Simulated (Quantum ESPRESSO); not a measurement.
# BP (F-43m): what a setting does to the phonons

Which settings are enough for the phonons of BP (F-43m)?

Calculated with Quantum ESPRESSO 7.5; DFT LDA, scalar-relativistic, plane waves, PseudoDojo norm-conserving pseudopotentials.

**Measured values to reproduce.**

“Thermal expansion coefficients of high thermal conducting BAs and BP materials” (2019, arxiv:1906.04101) reports for BP, zinc blende, by single-crystal XRD (Mo K-alpha) (metal-flux-grown single crystal, 100 K): lattice constant a (cubic a at 100 K) 4.5383 ± 0.0008 Å.

“Boron phosphide under pressure: in situ study by Raman scattering and X-ray diffraction” (2015, arxiv:1505.05714) reports for BP, zinc blende, by Raman scattering, 514.5 nm, backscattering (synthetic BP; powder or crystal not specified, 300 K): Raman mode (TO at Gamma (T2), ambient spectrum) 794 cm⁻¹ [very weak band; the pressure fit in the same paper quotes about 797 cm-1].

### Step 1. Starting point

It takes space group F-43m (No. 216, cubic). Conventional cell: a = 4.538 Å, b = 4.538 Å, c = 4.538 Å, α = 90.00°, β = 90.00°, γ = 90.00°. B has 4 P at 1.97 Å nearest. P has 4 B at 1.97 Å nearest. Farther neighbours are not listed.

### Step 2. A first look

A cheap run with smearing and empty bands tells whether the crystal has a gap, which decides between fixed occupations and smearing later on.

probe.in reads:

```
&CONTROL
  calculation = 'scf'
  prefix      = 'x'
  outdir      = './tmp'
  pseudo_dir  = './pseudo'
  tprnfor     = .true.
  tstress     = .true.
  verbosity   = 'high'
/
&SYSTEM
  ibrav       = 2
  celldm(1)   = 8.57557715
  nat         = 2
  ntyp        = 2
  ecutwfc     = 76.0
  occupations = 'smearing'
  smearing    = 'gaussian'
  degauss     = 0.01
/
&ELECTRONS
  conv_thr         = 1.0d-07
  mixing_beta      = 0.7
  electron_maxstep = 100
/
ATOMIC_SPECIES
 B      10.8100  B.upf
 P      30.9738  P.upf
ATOMIC_POSITIONS crystal
 B      0.000000000   0.000000000   0.000000000
 P      0.250000000   0.250000000   0.250000000
K_POINTS automatic
 6 6 6 0 0 0
```

Run with:

```bash
$ OMP_NUM_THREADS=1 mpirun -n 4 pw.x -nk 4 -in probe.in > probe.out
```

What it wrote:

```text
[banners, grids, parts of the stress and lines that vanish by symmetry left out]
Program PWSCF v.7.5
     bravais-lattice index     =            2
     lattice parameter (alat)  =       8.5756  a.u.
[...]
kinetic-energy cutoff     =      76.0000  Ry
     charge density cutoff     =     304.0000  Ry
     scf convergence threshold =      1.0E-07
[...]
Exchange-correlation= SLA  PW   NOGX NOGC
                           (   1   4   0   0   0   0   0)
[...]
24 Sym. Ops. (no inversion) found
[...]
(     0          1          0      )
                  (     0          0          1      )
[...]
(  0.0000000  1.0000000  0.0000000 )
                  (  0.0000000  0.0000000  1.0000000 )
[...]
(     1          0         -1      )
                  (     0          0         -1      )
[...]
(  0.0000000  1.0000000  0.0000000 )
[...]
(    -1          0          1      )
                  (    -1          0          0      )
[...]
(  0.0000000  0.0000000  1.0000000 )
                  (  0.0000000 -1.0000000  0.0000000 )
[...]
number of k points=    16  Gaussian smearing, width (Ry)=  0.0100
[...]
End of self-consistent calculation
[...]
the Fermi energy is     9.6465 ev
!    total energy              =     -19.88979683 Ry
[...]
convergence has been achieved in   6 iterations
[...]
atom    1 type  1   force =     0.00000000    0.00000000    0.00000000
     atom    2 type  2   force =     0.00000000   -0.00000000    0.00000000
[...]
Total force =     0.000000     Total SCF correction =     0.000000
[...]
total   stress  (Ry/bohr**3)                   (kbar)     P=      -54.66
[...]
XML data file, charge density, pseudopotentials, collected wavefunctions

   JOB DONE.
```

Elapsed: 2.5 s, on 4 MPI ranks of Arm Neoverse N1, shared host.

Read from the output:

```
volume per atom   : 11.68 Å³
pressure          : -5.466 GPa
gap on the k-mesh : 1.315 eV
```

A gap of 1.3 eV opens on this mesh, so the crystal is taken as an insulator; the start stands at -5.5 GPa.

### Step 3. Relaxing the cell and atoms

Frequencies change by per cents with a per cent of volume, so the structure is first brought to rest at this level of theory.

relax.in reads:

```
&CONTROL
  calculation   = 'vc-relax'
  prefix        = 'x'
  outdir        = './tmp'
  pseudo_dir    = './pseudo'
  tprnfor       = .true.
  tstress       = .true.
  forc_conv_thr = 2.0d-05
  etot_conv_thr = 1.0d-07
  nstep         = 40
/
&SYSTEM
  ibrav       = 2
  celldm(1)   = 8.57557715
  nat         = 2
  ntyp        = 2
  ecutwfc     = 76.0
  occupations = 'fixed'
  nbnd        = 6
/
&ELECTRONS
  conv_thr         = 1.0d-11
  mixing_beta      = 0.7
  electron_maxstep = 100
/
&IONS
/
&CELL
  press_conv_thr = 0.2
/
ATOMIC_SPECIES
 B      10.8100  B.upf
 P      30.9738  P.upf
ATOMIC_POSITIONS crystal
 B      0.000000000   0.000000000   0.000000000
 P      0.250000000   0.250000000   0.250000000
K_POINTS automatic
 12 12 12 0 0 0
```

Run with:

```bash
$ OMP_NUM_THREADS=1 mpirun -n 4 pw.x -nk 4 -in relax.in > relax.out
```

What it wrote:

```text
[banners, grids, parts of the stress and lines that vanish by symmetry left out]
[banner, memory and clock lines left out]
Program PWSCF v.7.5

[...]
kinetic-energy cutoff     =      76.0000  Ry
     charge density cutoff     =     304.0000  Ry
     scf convergence threshold =      1.0E-11
[...]
energy convergence thresh.=      1.0E-07
     force convergence thresh. =      2.0E-05
     press convergence thresh. =      2.0E-01
     Exchange-correlation= SLA  PW   NOGX NOGC
                           (   1   4   0   0   0   0   0)
[...]
24 Sym. Ops. (no inversion) found
[...]
number of k points=    72
[...]
c_bands:  1 eigenvalues not converged
[...]
End of self-consistent calculation
[...]
highest occupied, lowest unoccupied level (ev):     9.0220   10.2201
!    total energy              =     -19.89108219 Ry
[...]
convergence has been achieved in  10 iterations
[...]
atom    1 type  1   force =     0.00000000    0.00000000   -0.00000000
     atom    2 type  2   force =     0.00000000    0.00000000    0.00000000
     Total force =     0.000000     Total SCF correction =     0.000000
[...]
total   stress  (Ry/bohr**3)                   (kbar)     P=      -55.94
[...]
number of bfgs steps    =   0
[...]
CELL_PARAMETERS (alat=  8.57557715)
[...]
ATOMIC_POSITIONS (crystal)
B               -0.0000000000        0.0000000000        0.0000000000
P                0.2500000000        0.2500000000        0.2500000000
[...]
New effective cutoffs (rho, wfc):  308.61   77.46
[...]
End of self-consistent calculation
[...]
highest occupied, lowest unoccupied level (ev):     9.4119   10.5755
!    total energy              =     -19.89208652 Ry
[...]
convergence has been achieved in   7 iterations
[...]
atom    1 type  1   force =     0.00000000    0.00000000    0.00000000
     atom    2 type  2   force =     0.00000000    0.00000000    0.00000000
     Total force =     0.000000     Total SCF correction =     0.000000
[...]
total   stress  (Ry/bohr**3)                   (kbar)     P=       -9.32
[...]
number of bfgs steps    =   1
[...]
CELL_PARAMETERS (alat=  8.57557715)
[...]
ATOMIC_POSITIONS (crystal)
B               -0.0000000000        0.0000000000        0.0000000000
P                0.2500000000        0.2500000000        0.2500000000
[...]
New effective cutoffs (rho, wfc):  309.77   77.75
[...]
End of self-consistent calculation
[...]
highest occupied, lowest unoccupied level (ev):     9.4894   10.6462
!    total energy              =     -19.89211257 Ry
[...]
convergence has been achieved in   8 iterations
[...]
atom    1 type  1   force =     0.00000000    0.00000000    0.00000000
     atom    2 type  2   force =     0.00000000    0.00000000   -0.00000000
     Total force =     0.000000     Total SCF correction =     0.000000
[...]
total   stress  (Ry/bohr**3)                   (kbar)     P=        0.45
[...]
number of bfgs steps    =   2
[...]
CELL_PARAMETERS (alat=  8.57557715)
[...]
ATOMIC_POSITIONS (crystal)
B               -0.0000000000        0.0000000000        0.0000000000
P                0.2500000000        0.2500000000        0.2500000000
[...]
New effective cutoffs (rho, wfc):  309.72   77.73
[...]
End of self-consistent calculation
[...]
highest occupied, lowest unoccupied level (ev):     9.4859   10.6430
!    total energy              =     -19.89211263 Ry
[...]
convergence has been achieved in   6 iterations
[...]
atom    1 type  1   force =    -0.00000000   -0.00000000    0.00000000
     atom    2 type  2   force =     0.00000000    0.00000000   -0.00000000
     Total force =     0.000000     Total SCF correction =     0.000000
[...]
total   stress  (Ry/bohr**3)                   (kbar)     P=       -0.00
[...]
bfgs converged in   4 scf cycles and   3 bfgs steps
[...]
End of BFGS Geometry Optimization
     Final enthalpy           =     -19.8921126345 Ry
     File ./tmp/x.bfgs deleted, as requested
[...]
CELL_PARAMETERS (alat=  8.57557715)
[...]
ATOMIC_POSITIONS (crystal)
B               -0.0000000000       -0.0000000000        0.0000000000
P                0.2500000000        0.2500000000        0.2500000000
[...]
Final scf calculation at the relaxed structure.
[...]
kinetic-energy cutoff     =      76.0000  Ry
     charge density cutoff     =     304.0000  Ry
     scf convergence threshold =      1.0E-13
[...]
press convergence thresh. =      2.0E-01
     Exchange-correlation= SLA  PW   NOGX NOGC
                           (   1   4   0   0   0   0   0)
[...]
24 Sym. Ops. (no inversion) found
[...]
number of k points=    72
[...]
c_bands:  1 eigenvalues not converged
     c_bands:  1 eigenvalues not converged
     c_bands:  1 eigenvalues not converged
[...]
c_bands:  1 eigenvalues not converged
[...]
c_bands:  1 eigenvalues not converged
[...]
End of self-consistent calculation
[...]
highest occupied, lowest unoccupied level (ev):     9.4860   10.6430
!    total energy              =     -19.89209604 Ry
[...]
convergence has been achieved in  11 iterations
[...]
atom    1 type  1   force =    -0.00000000   -0.00000000    0.00000000
     atom    2 type  2   force =     0.00000000   -0.00000000    0.00000000
     Total force =     0.000000     Total SCF correction =     0.000000
[...]
total   stress  (Ry/bohr**3)                   (kbar)     P=       -0.14
[...]
XML data file, charge density, pseudopotentials, collected wavefunctions
```

Elapsed: 34 s, on 4 MPI ranks; 2.3 min of CPU time.

Step by step:

```csv
step,energy less that of the first step (eV),largest force (eV/Å),pressure (GPa),volume (Å³)
1,0.0000,0.0000,-5.59,23.36
2,-0.0137,0.0000,-0.93,22.70
3,-0.0140,0.0000,0.04,22.58
4,-0.0140,0.0000,0.00,22.58
5,-0.0138,0.0000,-0.01,22.58
```

```csv
"conventional cell, symmetrised",before,after,change
a (Å),4.538,4.487,-1.1 %
b (Å),4.538,4.487,-1.1 %
c (Å),4.538,4.487,-1.1 %
volume (Å³/atom),11.68,11.29,-3.3 %
```

Final coordinates:

```
B P
1.0
    -2.24341    0.00000    2.24341
     0.00000    2.24341    2.24341
    -2.24341    2.24341    0.00000
B P
1 1
Direct
  0.00000 0.00000 0.00000
  0.25000 0.25000 0.25000
```

The last row of the table of steps is pw.x's closing run on a basis chosen anew for the final cell, so its energy can jump.

Numbers from this step:

```yaml
volume_per_atom: 11.29 Å³
pressure: -0.01400 GPa
gap_on_the_k_mesh: 1.157 eV
```

The volume changes by -3.3 % from the cell with which this run began.

### Step 4. Self-consistent run for the response

The response is built on this ground state, so it is converged far tighter than an energy would need. With a gap, occupations are fixed, which also allows the response to an electric field.

scf.in reads:

```
&CONTROL
  calculation = 'scf'
  prefix      = 'x'
  outdir      = './tmp'
  pseudo_dir  = './pseudo'
  tprnfor     = .true.
  tstress     = .true.
/
&SYSTEM
  ibrav       = 2
  celldm(1)   = 8.47884898
  nat         = 2
  ntyp        = 2
  ecutwfc     = 76.0
  occupations = 'fixed'
  nbnd        = 6
/
&ELECTRONS
  conv_thr         = 1.0d-12
  mixing_beta      = 0.7
  electron_maxstep = 100
/
ATOMIC_SPECIES
 B      10.8100  B.upf
 P      30.9738  P.upf
ATOMIC_POSITIONS crystal
 B      0.000000000   0.000000000   0.000000000
 P      0.250000000   0.250000000   0.250000000
K_POINTS automatic
 12 12 12 0 0 0
```

Run with:

```bash
$ OMP_NUM_THREADS=1 mpirun -n 4 pw.x -nk 4 -in scf.in > scf.out
```

What it wrote:

```text
[banners, grids, parts of the stress and lines that vanish by symmetry left out]
[banner, memory and clock lines left out]
Program PWSCF v.7.5

[...]
kinetic-energy cutoff     =      76.0000  Ry
     charge density cutoff     =     304.0000  Ry
     scf convergence threshold =      1.0E-12
[...]
Exchange-correlation= SLA  PW   NOGX NOGC
                           (   1   4   0   0   0   0   0)
[...]
24 Sym. Ops. (no inversion) found
[...]
number of k points=    72
[...]
c_bands:  1 eigenvalues not converged
[...]
End of self-consistent calculation
[...]
highest occupied, lowest unoccupied level (ev):     9.4860   10.6430
!    total energy              =     -19.89209604 Ry
[...]
convergence has been achieved in  10 iterations
[...]
atom    1 type  1   force =     0.00000000   -0.00000000    0.00000000
     atom    2 type  2   force =    -0.00000000   -0.00000000    0.00000000
     Total force =     0.000000     Total SCF correction =     0.000000
[...]
total   stress  (Ry/bohr**3)                   (kbar)     P=       -0.14
[...]
XML data file, charge density, pseudopotentials, collected wavefunctions
```

It took 8.8 s on 4 MPI ranks.

The cell stands at -0.014 GPa, close enough for phonons.

(Continued in part 2 of 8.)

[Host names and launcher messages were left out of these logs when they were recorded.]

[Logs are printed without paths, hosts, clocks, repeated set-up lines and the standing remarks that a program may print on its own settings, such as how far it seeks lower states.]

[Hosts, paths, dates, database ids (printed as entryN), source tags and the programs' standing remarks are cut or masked in the printed files.]
